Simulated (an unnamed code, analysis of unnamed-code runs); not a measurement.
**Li2ZnCl4 (Fd-3m): H_i (bond centre, by Cl), q = +1**

One charge state (+1) of a hydrogen interstitial in Li2ZnCl4 (Fd-3m), run in a cell of 56 host atoms with 1 H put in.

Program: the unnamed code. Level of theory: plane-wave PAW DFT, PBEsol; relaxation and single points of a defect supercell at fixed charge in a uniform background. Results are calculated unless marked as measured.

## Step 1: The structure

The cell holds 57 atoms: 16 Li, 8 Zn, 32 Cl and 1 H. Cell: a = 10.232 Å, b = 10.232 Å, c = 10.232 Å, α = 90.0°, β = 90.0°, γ = 90.0°. It derives from Li2ZnCl4 (space group Fd-3m). Nearest the centre at fractional (0.314, 0.686, 0.686): H57 at 0.00 Å, Zn22 at 1.14 Å, Cl26 at 1.14 Å, Cl50 at 2.86 Å, Cl54 at 2.86 Å, Cl34 at 2.86 Å, Li1 at 3.30 Å, Li6 at 3.30 Å. The cell carries charge +1.

Screening for the image-charge correction: ε∞ = 3.24, ε0 = 8.04, from a response run on this crystal (DFPT, PBEsol) at that run's own cell.

The cell's shortest repeat is 10.2 Å.

## Step 2: Relaxing the atoms, PBEsol

Each atom starts 0.05 Å or so off its site in a random direction: a symmetric start keeps its symmetry, and would miss off-centre moves and Jahn–Teller distortions. Forces are taken at the zone centre alone. The cell holds 1 electron fewer than the neutral one, with a uniform background that keeps it neutral on the whole.

The input, qp1.relax_smeared/input.yaml:

```yaml
crystal:
  lattice:
    - [10.23227833, 0.0, 0.0]
    - [0.0, 10.23227833, 0.0]
    - [0.0, 0.0, 10.23227833]
  atoms:
    - { symbol: Li, position: [0.375, 0.375, 0.625] }
    - { symbol: Li, position: [0.375, 0.875, 0.125] }
    - { symbol: Li, position: [0.875, 0.375, 0.125] }
    - { symbol: Li, position: [0.875, 0.875, 0.625] }
    - { symbol: Li, position: [0.375, 0.125, 0.875] }
    - { symbol: Li, position: [0.375, 0.625, 0.375] }
    - { symbol: Li, position: [0.875, 0.125, 0.375] }
    - { symbol: Li, position: [0.875, 0.625, 0.875] }
    - { symbol: Li, position: [0.125, 0.125, 0.625] }
    - { symbol: Li, position: [0.125, 0.625, 0.125] }
    - { symbol: Li, position: [0.625, 0.125, 0.125] }
    - { symbol: Li, position: [0.625, 0.625, 0.625] }
    - { symbol: Li, position: [0.125, 0.375, 0.875] }
    - { symbol: Li, position: [0.125, 0.875, 0.375] }
    - { symbol: Li, position: [0.625, 0.375, 0.375] }
    - { symbol: Li, position: [0.625, 0.875, 0.875] }
    - { symbol: Zn, position: [0.0, 0.0, 0.0] }
    - { symbol: Zn, position: [0.0, 0.5, 0.5] }
    - { symbol: Zn, position: [0.5, 0.0, 0.5] }
    - { symbol: Zn, position: [0.5, 0.5, 0.0] }
    - { symbol: Zn, position: [0.25, 0.25, 0.25] }
    - { symbol: Zn, position: [0.25, 0.75, 0.75] }
    - { symbol: Zn, position: [0.75, 0.25, 0.75] }
    - { symbol: Zn, position: [0.75, 0.75, 0.25] }
    - { symbol: Cl, position: [0.37837204, 0.12162796, 0.12162796] }
    - { symbol: Cl, position: [0.37837204, 0.62162796, 0.62162796] }
    - { symbol: Cl, position: [0.87837204, 0.12162796, 0.62162796] }
    - { symbol: Cl, position: [0.87837204, 0.62162796, 0.12162796] }
    - { symbol: Cl, position: [0.37162796, 0.37162796, 0.87162796] }
    - { symbol: Cl, position: [0.37162796, 0.87162796, 0.37162796] }
    - { symbol: Cl, position: [0.87162796, 0.37162796, 0.37162796] }
    - { symbol: Cl, position: [0.87162796, 0.87162796, 0.87162796] }
    - { symbol: Cl, position: [0.37837204, 0.37837204, 0.37837204] }
    - { symbol: Cl, position: [0.37837204, 0.87837204, 0.87837204] }
    - { symbol: Cl, position: [0.87837204, 0.37837204, 0.87837204] }
    - { symbol: Cl, position: [0.87837204, 0.87837204, 0.37837204] }
    - { symbol: Cl, position: [0.37162796, 0.12837204, 0.62837204] }
    - { symbol: Cl, position: [0.37162796, 0.62837204, 0.12837204] }
    - { symbol: Cl, position: [0.87162796, 0.12837204, 0.12837204] }
    - { symbol: Cl, position: [0.87162796, 0.62837204, 0.62837204] }
    - { symbol: Cl, position: [0.12837204, 0.37162796, 0.62837204] }
    - { symbol: Cl, position: [0.12837204, 0.87162796, 0.12837204] }
    - { symbol: Cl, position: [0.62837204, 0.37162796, 0.12837204] }
    - { symbol: Cl, position: [0.62837204, 0.87162796, 0.62837204] }
    - { symbol: Cl, position: [0.12837204, 0.12837204, 0.87162796] }
    - { symbol: Cl, position: [0.12837204, 0.62837204, 0.37162796] }
    - { symbol: Cl, position: [0.62837204, 0.12837204, 0.37162796] }
    - { symbol: Cl, position: [0.62837204, 0.62837204, 0.87162796] }
    - { symbol: Cl, position: [0.12162796, 0.37837204, 0.12162796] }
    - { symbol: Cl, position: [0.12162796, 0.87837204, 0.62162796] }
    - { symbol: Cl, position: [0.62162796, 0.37837204, 0.62162796] }
    - { symbol: Cl, position: [0.62162796, 0.87837204, 0.12162796] }
    - { symbol: Cl, position: [0.12162796, 0.12162796, 0.37837204] }
    - { symbol: Cl, position: [0.12162796, 0.62162796, 0.87837204] }
    - { symbol: Cl, position: [0.62162796, 0.12162796, 0.87837204] }
    - { symbol: Cl, position: [0.62162796, 0.62162796, 0.37837204] }
    - { symbol: H, position: [0.314138, 0.685862, 0.685862] }
  host:
    repeats: [1, 1, 1]
    atoms:
      - { symbol: Li, position: [0.375, 0.375, 0.625] }
      - { symbol: Li, position: [0.375, 0.875, 0.125] }
      # ... 54 more atoms of the perfect host
total_charge: 1
basis:
  ecutwfc: 420
  xc_grid: 2
hamiltonian:
  xc: pbesol
  pseudopotentials: { kind: paw, paw: { folder: soft_1 }, xc_functional: pbe }
kpoints:
  mp_grid: { grid: [1, 1, 1] }
scf:
  occupations: { method: fermi_dirac, width: 0.01 }
  max_iter: 100
output:
  forces: true
  charged_corrections:
    epsilon: 3.24
    static_epsilon: 8.04
    defect_position: [0.314138, 0.685862, 0.685862]
relax:
  f_tol: 0.01
  max_steps: 80
  random_displacement: { amplitude: 0.05, seed: 4230 }
checkpoint:
  write: "../qp1.relax_smeared.run"
  compress: false
  write_wavefunctions: true
  write_every: 100000
```

The run is started by

```
dft run input.yaml --threads 4 --pin off --max-ram 7536MiB --backend cpu --events-out ev --progress --plain --runs-dir out
```

Numbers of over 12 decimals in the logs are rounded to 6 here.

The program printed:

```text
[... repeated set-up lines and file paths are left out, and long positions are rounded to six places ...]
Engine: dft, aarch64-unknown-linux-gnu
Pseudopotentials: kind: paw
Pseudopotential: Li, paw, valence charge 3, recommended cutoff 420 eV (normal), soft_1/Li.paw
Pseudopotential: Zn, paw, valence charge 12, recommended cutoff 420 eV (normal), soft_1/Zn.paw
Pseudopotential: Cl, paw, valence charge 7, recommended cutoff 420 eV (normal), soft_1/Cl.paw
Pseudopotential: H, paw, valence charge 1, recommended cutoff 420 eV (normal), soft_1/H.paw
Functional definition: PBEsol
  exchange = pbesol_x
  correlation = pbesol_c
Crystal: 57 atoms, lattice volume = 1071.315 Å³
Basis set: ecut = 420 eV, 20863 PW (Γ), exchange–correlation on 144×144×144 points (8 copies of the dense FFT grid, shifted against one another)
Bands: 241, of which v1, the nominal top of the filled ones, is band 184 counted from 1 (183 counted from 0)
Symmetry: 1 space group operations
k-points: 1
Non-local potential: Li, projectors of the file, l = 0: 3, l = 1: 2, l = 2: 1
Non-local potential: Zn, projectors of the file, l = 0: 2, l = 1: 2, l = 2: 3, l = 3: 1
Non-local potential: Cl, projectors of the file, l = 0: 2, l = 1: 2, l = 2: 1
Non-local potential: H, projectors of the file, l = 0: 2, l = 1: 1
PAW form: soft (Blöchl's): semilocal exchange-correlation on the pseudo side does not see the compensation charge
PAW frozen core: Zn, regenerated for the run's functional, and the local potential with it (the file was generated under x = pbe(κ = 0.804, μ = 0.219515), c = pbe(β = 0.066725))
PAW frozen core: Cl, regenerated for the run's functional, and the local potential with it (the file was generated under x = pbe(κ = 0.804, μ = 0.219515), c = pbe(β = 0.066725))
PAW one-centre angular grid: Li, 110 points (default); XC on 64 Gauss nodes
PAW one-centre angular grid: Zn, 590 points (default); XC on 64 Gauss nodes
PAW one-centre angular grid: Cl, 110 points (default); XC on 64 Gauss nodes
PAW one-centre angular grid: H, 110 points (default); XC on 64 Gauss nodes
Initial density: superposition of atomic densities (chi_scale 0.1, normalization cell, long waves kept (reshape's long-wave potential 0.15 eV rms))
Initial wavefunctions: pseudopotential atomic-orbital guess
Functional: x = pbesol(κ = 0.804, μ = 0.123457), c = pbesol(β = 0.046)
SCF iter   1: F=—  HF=-63559.934337 eV  |F-HF|=—  |Δ(HF+E_count)|=         —  Δρ=8.99e-2  dr2=5.59e1  ethr=3.10e-3  ⟨swp⟩=9.0  Hψ=1314  notcnv=0  defer=37
preconditioner: auto → Resta (q_TF=auto, 2.283 Å⁻¹)  ε∞=3.3  [insulator: Δε(μ)=2.826 eV  Ē_g=13.803 eV  σ=0.010 eV  W_gap=1.00  n_scr=202 (ndim 8)  ℏωp=20.8 eV  f_vac=0.000  D(μ)=0.00/eV (n_scr^D=0)  ε∞_Penn≈3.3]
SCF iter   2: F=—  HF=-63541.764270 eV  |F-HF|=—  |Δ(HF+E_count)|=    1.82e1  Δρ=1.51e-2  dr2=2.75e0  ethr=3.10e-3  ⟨swp⟩=5.0  Hψ=731  notcnv=0  defer=51
SCF iter   3: F=—  HF=-63539.792193 eV  |F-HF|=—  |Δ(HF+E_count)|=    1.97e0  Δρ=1.17e-2  dr2=1.58e0  ethr=7.47e-4  ⟨swp⟩=3.0  Hψ=562  notcnv=0  defer=51
SCF iter   4: F=—  HF=-63539.662781 eV  |F-HF|=—  |Δ(HF+E_count)|=   1.29e-1  Δρ=6.64e-3  dr2=2.88e-1  ethr=4.30e-4  ⟨swp⟩=4.0  Hψ=557  notcnv=0  defer=52
SCF iter   5: F=—  HF=-63539.780589 eV  |F-HF|=—  |Δ(HF+E_count)|=   1.18e-1  Δρ=3.74e-3  dr2=9.31e-2  ethr=7.83e-5  ⟨swp⟩=7.0  Hψ=618  notcnv=0  defer=48
SCF iter   6: F=—  HF=-63539.744999 eV  |F-HF|=—  |Δ(HF+E_count)|=   3.56e-2  Δρ=1.85e-3  dr2=1.96e-2  ethr=2.53e-5  ⟨swp⟩=4.0  Hψ=601  notcnv=0  defer=48
SCF iter   7: F=—  HF=-63539.739805 eV  |F-HF|=—  |Δ(HF+E_count)|=   5.19e-3  Δρ=5.11e-4  dr2=1.72e-3  ethr=5.31e-6  ⟨swp⟩=2.0  Hψ=423  notcnv=0  defer=48
SCF iter   8: F=—  HF=-63539.743294 eV  |F-HF|=—  |Δ(HF+E_count)|=   3.49e-3  Δρ=2.84e-4  dr2=4.53e-4  ethr=4.68e-7  ⟨swp⟩=3.0  Hψ=398  notcnv=0  defer=48
SCF iter   9: F=—  HF=-63539.743207 eV  |F-HF|=—  |Δ(HF+E_count)|=   8.79e-5  Δρ=7.44e-5  dr2=3.24e-5  ethr=1.23e-7  ⟨swp⟩=3.0  Hψ=283  notcnv=0  defer=48
SCF iter  10: F=—  HF=-63539.743204 eV  |F-HF|=—  |Δ(HF+E_count)|=   2.45e-6  Δρ=2.19e-5  dr2=2.74e-6  ethr=8.80e-9  ⟨swp⟩=3.0  Hψ=363  notcnv=0  defer=48
SCF iter  11: F=-63539.743204 eV  HF=-63539.743204 eV  |F-HF|=1.81e-7  |Δ(HF+E_count)|=   6.28e-7  Δρ=4.38e-6  dr2=1.96e-7  ethr=6.79e-10  ⟨swp⟩=5.0  Hψ=802  notcnv=0
SCF 1 converged in 11 iterations: F = -63539.743204 eV  dr2 = 1.96e-7
  greatest PAW one-centre occupation: 1.000 electrons in one spin orbital (limit 2), on the Li atom at site 10 (counted from 0), in its partial waves of l = 0
relax step   1: F+E_penalty+E_count = -63539.74320374 eV  Δ(F+E_penalty+E_count) = +0.000e0 eV  max|allowed force component| = 1.005e1 eV/Å  Δτ_max = 0.0000 Å  (11 SCF iters, dr2 threshold 2.50e-6 eV, accepted)
[... the SCF cycles and remarks between the steps are left out from here to the last step ...]
relax step   2: F+E_penalty+E_count = -63542.42306323 eV  Δ(F+E_penalty+E_count) = -2.680e0 eV  max|allowed force component| = 5.279e0 eV/Å  Δτ_max = 0.1972 Å  (6 SCF iters, dr2 threshold 1.00e-4 eV, accepted)
relax step   3: F+E_penalty+E_count = -63543.87491377 eV  Δ(F+E_penalty+E_count) = -1.452e0 eV  max|allowed force component| = 2.269e0 eV/Å  Δτ_max = 0.1944 Å  (6 SCF iters, dr2 threshold 1.00e-4 eV, accepted)
relax step   4: F+E_penalty+E_count = -63544.49519926 eV  Δ(F+E_penalty+E_count) = -6.203e-1 eV  max|allowed force component| = 1.058e0 eV/Å  Δτ_max = 0.1945 Å  (6 SCF iters, dr2 threshold 1.00e-4 eV, accepted)
relax step   5: F+E_penalty+E_count = -63544.81240968 eV  Δ(F+E_penalty+E_count) = -3.172e-1 eV  max|allowed force component| = 5.658e-1 eV/Å  Δτ_max = 0.1949 Å  (6 SCF iters, dr2 threshold 1.00e-4 eV, accepted)
relax step   6: F+E_penalty+E_count = -63544.97863800 eV  Δ(F+E_penalty+E_count) = -1.662e-1 eV  max|allowed force component| = 3.227e-1 eV/Å  Δτ_max = 0.1949 Å  (6 SCF iters, dr2 threshold 6.96e-5 eV, accepted)
relax step   7: F+E_penalty+E_count = -63545.07229351 eV  Δ(F+E_penalty+E_count) = -9.366e-2 eV  max|allowed force component| = 1.931e-1 eV/Å  Δτ_max = 0.1984 Å  (6 SCF iters, dr2 threshold 2.98e-5 eV, accepted)
relax step   8: F+E_penalty+E_count = -63545.13154682 eV  Δ(F+E_penalty+E_count) = -5.925e-2 eV  max|allowed force component| = 1.116e-1 eV/Å  Δτ_max = 0.1945 Å  (6 SCF iters, dr2 threshold 1.21e-5 eV, accepted)
relax step   9: F+E_penalty+E_count = -63545.16867323 eV  Δ(F+E_penalty+E_count) = -3.713e-2 eV  max|allowed force component| = 9.846e-2 eV/Å  Δτ_max = 0.2000 Å  (7 SCF iters, dr2 threshold 4.16e-6 eV, accepted)
relax step  10: F+E_penalty+E_count = -63545.20034107 eV  Δ(F+E_penalty+E_count) = -3.167e-2 eV  max|allowed force component| = 4.814e-1 eV/Å  Δτ_max = 0.1964 Å  (7 SCF iters, dr2 threshold 3.24e-6 eV, accepted)
relax step  11: F+E_penalty+E_count = -63545.24242290 eV  Δ(F+E_penalty+E_count) = -4.208e-2 eV  max|allowed force component| = 4.289e-1 eV/Å  Δτ_max = 0.1956 Å  (5 SCF iters, dr2 threshold 1.00e-4 eV, accepted)
relax step  12: F+E_penalty+E_count = -63545.28573334 eV  Δ(F+E_penalty+E_count) = -4.331e-2 eV  max|allowed force component| = 3.705e-1 eV/Å  Δτ_max = 0.1953 Å  (5 SCF iters, dr2 threshold 1.00e-4 eV, accepted)
relax step  13: F+E_penalty+E_count = -63545.32348527 eV  Δ(F+E_penalty+E_count) = -3.775e-2 eV  max|allowed force component| = 2.047e-1 eV/Å  Δτ_max = 0.2000 Å  (6 SCF iters, dr2 threshold 1.00e-4 eV, accepted)
relax step  14: F+E_penalty+E_count = -63545.31500820 eV  Δ(F+E_penalty+E_count) = +8.477e-3 eV  max|allowed force component| = 1.999e-1 eV/Å  Δτ_max = 0.1147 Å  (6 SCF iters, dr2 threshold 1.28e-5 eV, rejected (line search))
relax step  15: F+E_penalty+E_count = -63545.33978637 eV  Δ(F+E_penalty+E_count) = -1.630e-2 eV  max|allowed force component| = 3.893e-2 eV/Å  Δτ_max = 0.0550 Å  (9 SCF iters, accepted)
relax step  16: F+E_penalty+E_count = -63545.34316277 eV  Δ(F+E_penalty+E_count) = -3.376e-3 eV  max|allowed force component| = 3.305e-2 eV/Å  Δτ_max = 0.0522 Å  (8 SCF iters, accepted)
relax step  17: F+E_penalty+E_count = -63545.34271456 eV  Δ(F+E_penalty+E_count) = +4.482e-4 eV  max|allowed force component| = 7.371e-2 eV/Å  Δτ_max = 0.0479 Å  (7 SCF iters, rejected (line search))
relax step  18: F+E_penalty+E_count = -63545.34437449 eV  Δ(F+E_penalty+E_count) = -1.212e-3 eV  max|allowed force component| = 2.267e-2 eV/Å  Δτ_max = 0.0240 Å  (7 SCF iters, accepted)
relax step  19: F+E_penalty+E_count = -63545.34501508 eV  Δ(F+E_penalty+E_count) = -6.406e-4 eV  max|allowed force component| = 1.980e-2 eV/Å  Δτ_max = 0.0353 Å  (6 SCF iters, dr2 threshold 2.42e-7 eV, accepted)
relax step  20: F+E_penalty+E_count = -63545.34525947 eV  Δ(F+E_penalty+E_count) = -2.444e-4 eV  max|allowed force component| = 1.754e-2 eV/Å  Δτ_max = 0.0133 Å  (6 SCF iters, dr2 threshold 1.85e-7 eV, accepted)
relax step  21: F+E_penalty+E_count = -63545.34542412 eV  Δ(F+E_penalty+E_count) = -1.647e-4 eV  max|allowed force component| = 6.599e-3 eV/Å  Δτ_max = 0.0205 Å  (6 SCF iters, dr2 threshold 2.35e-7 eV, accepted)
relax step  22: F+E_penalty+E_count = -63545.34542413 eV  Δ(F+E_penalty+E_count) = -5.355e-9 eV  max|allowed force component| = 6.605e-3 eV/Å  Δτ_max = 0.0000 Å  (3 SCF iters, accepted)
relax step  23: F+E_penalty+E_count = -63545.34553254 eV  Δ(F+E_penalty+E_count) = -1.084e-4 eV  max|allowed force component| = 8.449e-3 eV/Å  Δτ_max = 0.0280 Å  (7 SCF iters, accepted)
SCF iter   1: F=—  HF=-63545.344213 eV  |F-HF|=—  |Δ(HF+E_count)|=         —  Δρ=1.99e-4  dr2=2.85e-4  ethr=8.20e-7  ⟨swp⟩=5.0  Hψ=594  notcnv=0  defer=48
SCF iter   2: F=—  HF=-63545.344206 eV  |F-HF|=—  |Δ(HF+E_count)|=   7.27e-6  Δρ=1.06e-4  dr2=8.19e-5  ethr=7.75e-8  ⟨swp⟩=2.0  Hψ=370  notcnv=0  defer=48
SCF iter   3: F=—  HF=-63545.345568 eV  |F-HF|=—  |Δ(HF+E_count)|=   1.36e-3  Δρ=1.27e-5  dr2=2.07e-6  ethr=2.23e-8  ⟨swp⟩=2.0  Hψ=377  notcnv=0  defer=48
SCF iter   4: F=—  HF=-63545.345569 eV  |F-HF|=—  |Δ(HF+E_count)|=   5.79e-7  Δρ=8.45e-6  dr2=5.63e-7  ethr=5.63e-10  ⟨swp⟩=2.0  Hψ=377  notcnv=0  defer=48
SCF iter   5: F=—  HF=-63545.345569 eV  |F-HF|=—  |Δ(HF+E_count)|=   1.17e-7  Δρ=4.37e-6  dr2=1.33e-7  ethr=1.53e-10  ⟨swp⟩=2.0  Hψ=377  notcnv=0  defer=48
SCF iter   6: F=-63545.345569 eV  HF=-63545.345569 eV  |F-HF|=1.22e-8  |Δ(HF+E_count)|=   3.17e-8  Δρ=1.06e-6  dr2=1.30e-8  ethr=2.72e-11  ⟨swp⟩=4.0  Hψ=749  notcnv=0
SCF 24 converged in 6 iterations: F = -63545.345569 eV  dr2 = 1.30e-8
relax step  24: F+E_penalty+E_count = -63545.34556859 eV  Δ(F+E_penalty+E_count) = -3.606e-5 eV  max|allowed force component| = 6.390e-3 eV/Å  Δτ_max = 0.0117 Å  (6 SCF iters, accepted)
NSCF: frozen V_eff on 1 k-points
the band table was solved once a step of the walk had ended and its energy, with any forces and stress, was formed, with the checks that follow a solve (1249 applications of the Hamiltonian). They found nothing against the state; [...]
SCF converged after 6 iterations
Free energy (F): -63545.345569 eV
Harris-Foulkes:  -63545.345569 eV  (|F-HF|=1.22e-8)
Internal energy: -63545.345569 eV  (E = F + TS)
E sigma→0 (E₀):  -63545.345569 eV
Fermi energy:    4.287716 eV
--- Per-component energies (eV) ---
  E_band       = -2113.600694
  E_kinetic    = 6333.494118
  E_local      = -28367.569421  (includes V_loc(G=0)·N_el)
  E_nonlocal   = 7293.313070
  E_hartree    = 10342.795165
  E_xc         = -4169.672694
  E_vxc        = -4310.740448  (∫ρ·V_xc dr)
  E_paw        = -35791.167338  (= ΣΔE_a)
  E_vpaw       = -3747.694525  (= ΣTr[D̂ρ^β])
  E_aug_tail   = 0.004774  (compensation charges beyond the density's cutoff)
  E_ewald      = -19195.431920
  E_core_change = 8.888677  (= ΣΔE_core)
  E_smearing   = -0.000000  (= −TS)
  E_closure    = 0.000000  (closes the sum)
  E_deformation_potential = 10.789883  (in the stress; not in F)
  Σ components = -63545.345569   (vs F -63545.345569, Δ=0.00e0)
--- Forces (eV/Å), atoms counted from 1 ---
  atom   1  Li    -0.00020779    -0.00059375    -0.00069960
  atom   2  Li    -0.00045686     0.00022817     0.00012082
  [... 3 atoms left out ...]
  atom   6  Li    -0.00034244    -0.00044372    -0.00005144
  [... 5 atoms left out ...]
  atom  12  Li    -0.00044275    -0.00007767     0.00013417
  [... 9 atoms left out ...]
  atom  22  Zn     0.00004690     0.00251564     0.00430991
  [... 3 atoms left out ...]
  atom  26  Cl     0.00014320     0.00638986     0.00408855
  [... 7 atoms left out ...]
  atom  34  Cl    -0.00098022     0.00035004    -0.00073811
  [... 11 atoms left out ...]
  atom  46  Cl     0.00006106     0.00031838     0.00012010
  [... 3 atoms left out ...]
  atom  50  Cl    -0.00001571    -0.00064091    -0.00233569
  [... 3 atoms left out ...]
  atom  54  Cl     0.00023889     0.00042921    -0.00222063
  [... 2 atoms left out ...]
  atom  57  H     -0.00142077    -0.00560803    -0.00626250
  max |Σ_I F_I| component: 6.19e-5 eV/Å
--- Charged-cell corrections in eV (Makov–Payne, q = +1.000 e, ε = 8.040) ---
  F (periodic)     = -63545.345569  (uncorrected; the corrections below are reported, never added to it)
  E_corr1          = +0.248312  (monopole, q²α_M/2εL)
  F Makov-Payne    = -63545.097256  (F + E_corr1; no measured alignment; for a localised charge, not one spread in a band: unchecked)
  no potential alignment in this run, which stands beside a crystal: run the host's input off dft write-host-input, and read the two finished runs by dft place-levels (neither reads a slab, a wire or a sheet, whose cell leaves a vacuum)
--- Band table (eV) ---
  k-point 0: bands = ["-40.9845", "-40.6652", "-40.6646", "-40.6560", [... 233 left out ...] "11.9462", "11.9734", "12.0013", "12.0149"]
--- Relaxed structure (24 steps of the walk, 22 accepted, 0 SCFs on fresh bases) ---
  F+E_penalty+E_count = -63545.34556859 eV   max|allowed force component| = 6.390e-3 eV/Å
  atoms:
    - { symbol: Li, position: [0.379817, 0.355447, 0.624868] }
    - { symbol: Li, position: [0.379546, 0.874703, 0.127971] }
    [... 3 atoms left out ...]
    - { symbol: Li, position: [0.379840, 0.624760, 0.355335] }
    [... 5 atoms left out ...]
    - { symbol: Li, position: [0.637963, 0.619172, 0.619165] }
    [... 9 atoms left out ...]
    - { symbol: Zn, position: [0.135260, 0.813684, 0.813776] }
    [... 3 atoms left out ...]
    - { symbol: Cl, position: [0.382127, 0.629964, 0.630145] }
    [... 7 atoms left out ...]
    - { symbol: Cl, position: [0.351223, 0.861140, 0.861281] }
    [... 11 atoms left out ...]
    - { symbol: Cl, position: [0.132429, 0.627456, 0.370990] }
    [... 3 atoms left out ...]
    - { symbol: Cl, position: [0.113572, 0.884726, 0.608723] }
    [... 3 atoms left out ...]
    - { symbol: Cl, position: [0.113544, 0.608613, 0.884813] }
    [... 2 atoms left out ...]
    - { symbol: H, position: [0.381926, 0.723349, 0.723686] }
```

The job ended after 3.8 min (4 threads of Arm Neoverse N1, shared host; peak memory 1.1 GiB; 14 min of CPU time).

(Part 1 of 3 ends here.)

[Logs are printed without paths, hosts, clocks, repeated set-up lines and the standing remarks that a program may print on its own settings, such as how far it seeks lower states.]

[Hosts, paths, dates, database ids (printed as entryN), source tags and the programs' standing remarks are cut or masked in the printed files.]

[A defect's name tells the site on which it was built; relaxed atoms can leave that site.]

[For some hosts the program warned that the k-mesh of the response run may be too coarse for force constants and the static dielectric constant; such warnings are not shown here.]
